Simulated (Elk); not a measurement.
**Which kernel shows the exciton? All-electron spectra of CsH (Pm-3m)**

Aim: the absorption spectrum of CsH (Pm-3m) from independent particles, RPA, two TDDFT kernels and the Bethe-Salpeter equation.

Main program and level: Elk 11.2.3 (patched build); LDA with a scissors shift, linear response and BSE, all-electron APW+lo.

Most raw output is cut from this account.

## Step 1: Starting point

Symmetry: Pm-3m, No. 221, cubic system. Conventional cell: a = 3.818 Å, b = 3.818 Å, c = 3.818 Å, α = 90.00°, β = 90.00°, γ = 90.00°. Cs has 8 H at 3.31 Å nearest. Nearest to H lie 8 Cs at 3.31 Å. Farther neighbours are not listed.

The cell and positions are those that the Materials Project relaxed with its own functionals (PBE, PBE+U or r2SCAN), kept fixed. Spin-orbit coupling is left out unless a step names it.

## Step 2: Ground state

elk.in

```
tasks
  0

xctype
  3

rgkmax
  8.5

gmaxvr
  18.0

lmaxapw
  10

lmaxo
  8

nxlo
  2

lorbcnd
  .true.

autolinengy
  .true.

tshift
  .false.

ngridk
  6 6 6

swidth
  0.0005

maxscl
  80

sppath
  './'

avec
  7.2157463725 0.0000000000 0.0000000000
  0.0000000000 7.2157463725 0.0000000000
  0.0000000000 0.0000000000 7.2157463725

atoms
  2
  'Cs.in'
  1
  0.0000000000 0.0000000000 0.0000000000
  'H.in'
  1
  0.5000000000 0.5000000000 0.5000000000
```

On the command line:

```bash
> OMP_NUM_THREADS=4 elk > log
```

Elapsed: 13 s, on 4 threads of Arm Neoverse V1, shared host; peak memory 0.2 GiB; 40 s of CPU time.

Gap 2.30 eV, least direct gap 2.49 eV on this mesh.

## Step 3: TB09 potential

The TB09 potential is fitted to give wider gaps than a GGA at the cost of a density functional; the difference of the two least direct gaps sets the scissors shift.

Changes to elk.in since step 2:

```diff
@@ -4,3 +4,3 @@
 xctype
-  3
+  100 208 12
 
@@ -18,9 +18,3 @@
 
-nxlo
-  2
-
 lorbcnd
-  .true.
-
-autolinengy
   .true.
@@ -37,3 +31,12 @@
 maxscl
-  80
+  35
+
+mixtype
+  3
+
+epspot
+  1.e-5
+
+epsengy
+  1.0
```

On the command line:

```bash
> OMP_NUM_THREADS=4 elk > log
```

It took 60 s on 4 threads; peak memory 0.21 GiB.

Gap 3.95 eV, least direct gap 3.95 eV on this mesh. The potential's own target was not met, but the gap had settled. The shift taken is 1.469 eV.

## Step 4: Shifted mesh for spectra

Spectra converge faster on a mesh shifted off the symmetry points, so the states are solved again there.

Changes to elk.in since step 3:

```diff
@@ -4,3 +4,3 @@
 xctype
-  100 208 12
+  3
 
@@ -18,3 +18,9 @@
 
+nxlo
+  2
+
 lorbcnd
+  .true.
+
+autolinengy
   .true.
@@ -25,3 +31,3 @@
 ngridk
-  6 6 6
+  4 4 4
 
@@ -31,12 +37,9 @@
 maxscl
-  35
+  80
 
-mixtype
-  3
+vkloff
+  0.05 0.15 0.25
 
-epspot
-  1.e-5
-
-epsengy
-  1.0
+nempty
+  10
```

On the command line:

```bash
> OMP_NUM_THREADS=4 elk > log
```

Elapsed: 33 s, on 4 threads; peak memory 0.21 GiB.

Gap 2.56 eV, least direct gap 2.67 eV on this mesh.

## Step 5: Independent particles

The simplest spectrum: a sum over transitions, no local fields.

Changes to elk.in since step 4:

```diff
@@ -1,3 +1,4 @@
 tasks
-  0
+  120
+  121
 
@@ -33,8 +34,2 @@
 
-swidth
-  0.0005
-
-maxscl
-  80
-
 vkloff
@@ -44,2 +39,20 @@
   10
+
+swidth
+  0.00551
+
+scissor
+  0.05397
+
+gmaxrf
+  2.5
+
+wplot
+  259 100 0
+  0.0 0.4760
+
+optcomp
+  1 1
+  2 2
+  3 3
```

On the command line:

```bash
> OMP_NUM_THREADS=4 elk > log
```

Run time: 1.6 s. Hardware: 4 threads; peak memory 0.14 GiB; 4.8 s of CPU time.

ε(0) = 3.51, tallest peak 5.39 at 6.15 eV.

## Step 6: RPA with local fields

Local fields come in through the Hartree kernel.

Changes to elk.in since step 5:

```diff
@@ -1,4 +1,3 @@
 tasks
-  120
-  121
+  320
 
@@ -47,3 +46,3 @@
 gmaxrf
-  2.5
+  1.5
 
@@ -57,2 +56,5 @@
   3 3
+
+fxctype
+  1
```

On the command line:

```bash
> OMP_NUM_THREADS=4 elk > log
```

Elapsed: 4.2 s, on 4 threads; peak memory 0.15 GiB.

ε(0) = 3.14, tallest peak 4.71 at 6.30 eV.

## Step 7: Bootstrap kernel

The bootstrap kernel is long-ranged and tied to the screening, and can bind an exciton.

Changes to elk.in since step 6:

```diff
@@ -58,3 +58,3 @@
 fxctype
-  1
+  210
```

On the command line:

```bash
> OMP_NUM_THREADS=4 elk > log
```

Elapsed: 4.3 s, on 4 threads; peak memory 0.15 GiB; 15 s of CPU time.

ε(0) = 3.67, tallest peak 6.55 at 5.60 eV.

## Step 8: Adiabatic LDA kernel

A local kernel lacks the 1/q² term that binds excitons in a solid.

Changes to elk.in since step 7:

```diff
@@ -58,3 +58,3 @@
 fxctype
-  210
+  3
```

On the command line:

```bash
> OMP_NUM_THREADS=4 elk > log
```

Elapsed: 6.1 s, on 4 threads; peak memory 0.15 GiB; 17 s of CPU time.

ε(0) = 3.35, tallest peak 5.45 at 6.15 eV.

## Step 9: Inverse dielectric matrix

The static inverse dielectric matrix screens the electron-hole attraction in the next steps.

Changes to elk.in since step 8:

```diff
@@ -1,3 +1,3 @@
 tasks
-  320
+  180
 
@@ -46,3 +46,3 @@
 gmaxrf
-  1.5
+  2.5
 
@@ -56,5 +56,2 @@
   3 3
-
-fxctype
-  3
```

On the command line:

```bash
> OMP_NUM_THREADS=4 elk > log
```

The job ended after 74 s (4 threads; peak memory 0.15 GiB; 4.8 min of CPU time).

## Step 10: BSE

Light makes an electron and a hole together. The Bethe-Salpeter equation adds their screened attraction and their exchange, in a window of bands around the gap.

Changes to elk.in since step 9:

```diff
@@ -1,3 +1,5 @@
 tasks
-  180
+  185
+  186
+  187
 
@@ -57,2 +59,8 @@
 
+nvbse
+  3
+
+ncbse
+  3
+
 sppath
```

On the command line:

```bash
> OMP_NUM_THREADS=4 elk > log
```

Elapsed: 43 s, on 4 threads; peak memory 0.16 GiB; 3.1 min of CPU time.

ε(0) = 3.47, tallest peak 8.02 at 3.40 eV; lowest state 3.374 eV.

The ε₂, BSE has structure finer than the step of the table below, so its rows give means over 0.25 eV, whole bins alone (the curve runs from 0 to 12.9 eV). Peaks (eV: height): 3.401: 8.02, 4.451: 6.59, 6.751: 1.88, 10.752: 5.35, 11.302: 3.48, 12.703: 1.96.

Broadening 0.15 eV; scissors 1.47 eV from TB09; shifted mesh; transition window only; mean of xx, yy and zz. Limits: finite bands, cutoff and mesh; coarse k mesh; exciton not shown settled in the k mesh. The ε₂, BSE by photon energy; means over each step:

| photon energy (eV) | ε₂, BSE |
| --- | --- |
| 0.25 | 0.00917 |
| 0.50 | 0.0188 |
| 0.75 | 0.0294 |
| 1.00 | 0.0418 |
| 1.25 | 0.0568 |
| 1.50 | 0.0761 |
| 1.75 | 0.102 |
| 2.00 | 0.140 |
| 2.25 | 0.201 |
| 2.50 | 0.308 |
| 2.75 | 0.539 |
| 3.00 | 1.23 |
| 3.25 | 4.44 |
| 3.50 | 6.82 |
| 3.75 | 2.75 |
| 4.00 | 2.08 |
| 4.25 | 4.73 |
| 4.50 | 6.11 |
| 4.75 | 5.00 |
| 5.00 | 3.67 |
| 5.25 | 2.50 |
| 5.50 | 1.66 |
| 5.75 | 1.13 |
| 6.00 | 0.956 |
| 6.25 | 1.08 |
| 6.50 | 1.69 |
| 6.75 | 1.83 |
| 7.00 | 1.54 |
| 7.25 | 1.59 |
| 7.50 | 0.931 |
| 7.75 | 0.405 |
| 8.00 | 0.323 |
| 8.25 | 0.402 |
| 8.50 | 0.273 |
| 8.75 | 0.169 |
| 9.00 | 0.137 |
| 9.25 | 0.140 |
| 9.50 | 0.166 |
| 9.75 | 0.212 |
| 10.00 | 0.315 |
| 10.25 | 0.604 |
| 10.50 | 1.85 |
| 10.75 | 4.58 |
| 11.00 | 2.61 |
| 11.25 | 3.18 |
| 11.50 | 2.17 |
| 11.75 | 0.981 |
| 12.00 | 1.10 |
| 12.25 | 1.48 |
| 12.50 | 1.70 |
| 12.75 | 1.84 |

## Step 11: BSE, triplet (no exchange term)

Changes to elk.in since step 10:

```diff
@@ -65,2 +65,5 @@
 
+hxbse
+  .false.
+
 sppath
```

On the command line:

```bash
> OMP_NUM_THREADS=4 elk > log
```

Run time: 33 s. Hardware: 4 threads; peak memory 0.15 GiB.

The lowest triplet lies at 3.281 eV; without spin-orbit coupling triplets are dark, so no spectrum is read.

## Step 12: BSE, no direct term

Changes to elk.in since step 11:

```diff
@@ -65,3 +65,3 @@
 
-hxbse
+hdbse
   .false.
```

On the command line:

```bash
> OMP_NUM_THREADS=4 elk > log
```

Elapsed: 11 s, on 4 threads; peak memory 0.17 GiB.

ε(0) = 2.81, tallest peak 5.17 at 6.40 eV; lowest state 4.148 eV.

## Step 13: BSE, fewer transitions

Changes to elk.in since step 12:

```diff
@@ -60,9 +60,6 @@
 nvbse
-  3
+  2
 
 ncbse
-  3
-
-hdbse
-  .false.
+  2
```

On the command line:

```bash
> OMP_NUM_THREADS=4 elk > log
```

The job ended after 29 s (4 threads; peak memory 0.15 GiB; 2.1 min of CPU time).

ε(0) = 2.84, tallest peak 6.47 at 3.40 eV; lowest state 3.384 eV.

## Step 14: BSE, beyond Tamm-Dancoff

Changes to elk.in since step 13:

```diff
@@ -60,6 +60,9 @@
 nvbse
-  2
+  3
 
 ncbse
-  2
+  3
+
+bsefull
+  .true.
```

On the command line:

```bash
> OMP_NUM_THREADS=4 elk > log
```

The job ended after 73 s (4 threads; peak memory 0.19 GiB).

ε(0) = 3.47, tallest peak 8.08 at 3.40 eV; lowest state 3.372 eV.

## Step 15: BSE, another G cutoff than the screening file's

Changes to elk.in since step 14:

```diff
@@ -48,3 +48,3 @@
 gmaxrf
-  2.5
+  3.5
 
@@ -64,5 +64,2 @@
   3
-
-bsefull
-  .true.
```

On the command line:

```bash
> OMP_NUM_THREADS=4 elk > log
```

Elapsed: 10 s, on 4 threads; peak memory 0.16 GiB.

The run stopped with an error after 10 s.

The program's words: Error(getcfgq): differing ng for q-point 1 in file EPSINV.OUT

The fault put into this input: another G cutoff than the screening file's.

## Step 16: The spectra together

All on the shifted 4×4×4 mesh, broadened by 0.15 eV. Times are wall times on 4 threads of Arm Neoverse V1, shared host, good to a factor of about two. BSE times leave out the screening step.

| level | ε(0) | tallest peak (eV) | height | lowest state (eV) | binding (eV) | time |
| --- | --- | --- | --- | --- | --- | --- |
| independent particles | 3.51 | 6.15 | 5.39 | - | - | 1.6 s |
| RPA with local fields | 3.14 | 6.30 | 4.71 | - | - | 4.2 s |
| bootstrap kernel | 3.67 | 5.60 | 6.55 | - | - | 4.3 s |
| adiabatic LDA kernel | 3.35 | 6.15 | 5.45 | - | - | 6.1 s |
| BSE | 3.47 | 3.40 | 8.02 | 3.374 | 0.761 | 43 s |
| BSE, triplet (no exchange term) | - | - | - | 3.281 | 0.854 | 33 s |
| BSE, no direct term | 2.81 | 6.40 | 5.17 | 4.148 | -0.013 | 11 s |
| BSE, fewer transitions | 2.84 | 3.40 | 6.47 | 3.384 | 0.751 | 29 s |
| BSE, beyond Tamm-Dancoff | 3.47 | 3.40 | 8.08 | 3.372 | 0.763 | 73 s |

## Step 17: Outcome

```json
{"LDA gap": "2.30 eV", "TB09 gap": "3.95 eV (loop not fully converged; the shift rests on it)", "lowest exciton, BSE": "3.37 eV (not settled in the k mesh)", "kernel nearest to BSE": "bootstrap kernel"}
```

In words: Judged by the weight under ε₂ up to 1 eV above the direct gap, bootstrap kernel comes nearest to BSE (46 % of it); the others hold 29 % (independent particles), 28 % (adiabatic LDA kernel) and 24 % (RPA with local fields). BSE puts the lowest exciton at 3.37 eV, 0.76 eV under the least direct gap on this mesh; one mesh cell's Coulomb term is 0.85 eV, so the binding is not shown settled. Local fields lower ε(0) from 3.51 to 3.14. BSE gives 3.47 from its narrow window of bands, against 2.81 without the direct term. No kernel puts its tallest peak under the direct gap; smaller peaks under it are not judged by this test. The variant «triplet (no exchange term)» moves the lowest state by −0.093 eV. The variant «no direct term» moves the lowest state by +0.774 eV. The variant «fewer transitions» moves the lowest state by +0.010 eV. The variant «beyond Tamm-Dancoff» moves the lowest state by −0.002 eV. The mesh is coarse, so peak shapes are jagged and only trends between levels carry over. The shifted mesh breaks the symmetry, so axes that should agree can differ.

[Paths, hosts, dates, memory and timing lines, banners, echoed tables and standing remarks are left out of the program output.]

[Logs are printed without paths, hosts, clocks, repeated set-up lines and the standing remarks that a program may print on its own settings, such as how far it seeks lower states.]

[Runs of the session that timed out or met a known fault of the program may be left out.]

[Hosts, paths, dates, database ids (printed as entryN), source tags and the programs' standing remarks are cut or masked in the printed files.]
